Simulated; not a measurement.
# SnS2 (Berndtite-2T, P-3m1): mode 6 Eg against volume, fitted and tested on a withheld row

The database entry behind the starting cell differs from later determinations by our own check (c about 0.5 % short), so it need not match the best structure at ambient conditions.

System: SnS2 (Berndtite-2T, P-3m1), 2 S and 1 Sn in the cell. From the study “Phonons of SnS2 (Berndtite-2T, P-3m1) against volume”.

Method: DFT PBEsol+D3(BJ), scalar-relativistic, plane waves, PAW; PAW set soft_1. Settings shared by all rows: cutoff 420 eV. With the field response the log warns that the k mesh is coarse for the force constants too, so the frequencies are to be taken as unconverged. These are harmonic frequencies at zero temperature: anharmonic shifts, linewidths and thermal expansion are left out. Spin-orbit coupling is left out, which can matter for the heavy elements here. The PAW files were made for PBE; the program adapts parts of them to the functional of the run, but their partial waves stay those of PBE, an approximation that was not tested in this session. Only the zone centre was solved, so an instability at another wavevector cannot show here.

Without the LO-TO term; each mode is tracked from rest by its pattern, and modes that stay within 0.3 cm⁻¹ of each other stand once; shape and atoms are relaxed in each cell where symmetry leaves them free.

The table, with one value held back:

```csv
volume (Å³/atom),mode 6 Eg (cm⁻¹)
19.039,257.24
19.462,248.60
19.885,240.53
20.309,233.09
20.732,226.30
20.943,223.19
21.155,220.23
21.578,214.81
22.001,210.11
22.424,?
```

In doubt: the program warns that the response may not be converged on this k-mesh (in some of the runs), which bears on the force constants and all frequencies.

**Question.** Choose a law, fit it, and give the withheld mode 6 Eg (volume = 22.424 Å³/atom).

**Law.** A mode obeys ln ω = const − γ ln V where its Grüneisen parameter γ is constant; over this range γ drifts, so a cubic in u = ln(V/20.943) is fitted. In symbols, ln ω = c0 + c1 u + c2 u² + c3 u³, with mode 6 Eg in cm⁻¹.

**Fit.** Least squares on 9 rows gives c0 = 5.408, c1 = -1.3505, c2 = 2.1597 and c3 = 7.36086.

```
volume (Å³/atom)    ln ω  computed      fit  computed − fit
          19.039  5.5500    257.24  257.230           0.010
          19.462  5.5158    248.60  248.579           0.021
          19.885  5.4828    240.53  240.516           0.014
          20.309  5.4514    233.09  233.071           0.019
          20.732  5.4219    226.30  226.306          -0.006
          20.943  5.4080    223.19  223.185           0.005
          21.155  5.3947    220.23  220.219           0.011
          21.578  5.3698    214.81  214.816          -0.006
          22.001  5.3476    210.11  210.097           0.013
```

At u = 0 the slope gives γ = −c1 = 1.35, and γ changes by −2 c2 = -4.32 per unit of ln V.

**Prediction.** At volume = 22.424 Å³/atom, the fit gives ln ω = 5.3282, so the law predicts 206.057 cm⁻¹. The computed value is 206.11 cm⁻¹, 0.053 above the prediction (under 0.1 % of it). The row lies beyond the fitted rows, so this is an extrapolation.

Wall times in the study that this comes from, which may hold more runs than are used here (PBEsol+D3(BJ), SnS2, 3 atoms, cutoff 420 eV), all on 4 threads of AMD EPYC (Zen 3), shared host:

| run | k-mesh | runs | wall time |
| --- | --- | --- | --- |
| cell relaxation | 9×9×6 | 1 | 18 s |
| cell relaxation | 12×12×8 | 10 | 9.9 to 27 s each |
| DFPT phonons and Raman tensors | 12×12×8 | 1 | 15 min |
| DFPT phonons | 12×12×8 | 9 | 3.1 to 4.1 min each |

[Logs are printed without paths, hosts, clocks, repeated set-up lines and the standing remarks that a program may print on its own settings, such as how far it seeks lower states.]

[Hosts, paths, dates, database ids (printed as entryN), source tags and the programs' standing remarks are cut or masked in the printed files.]
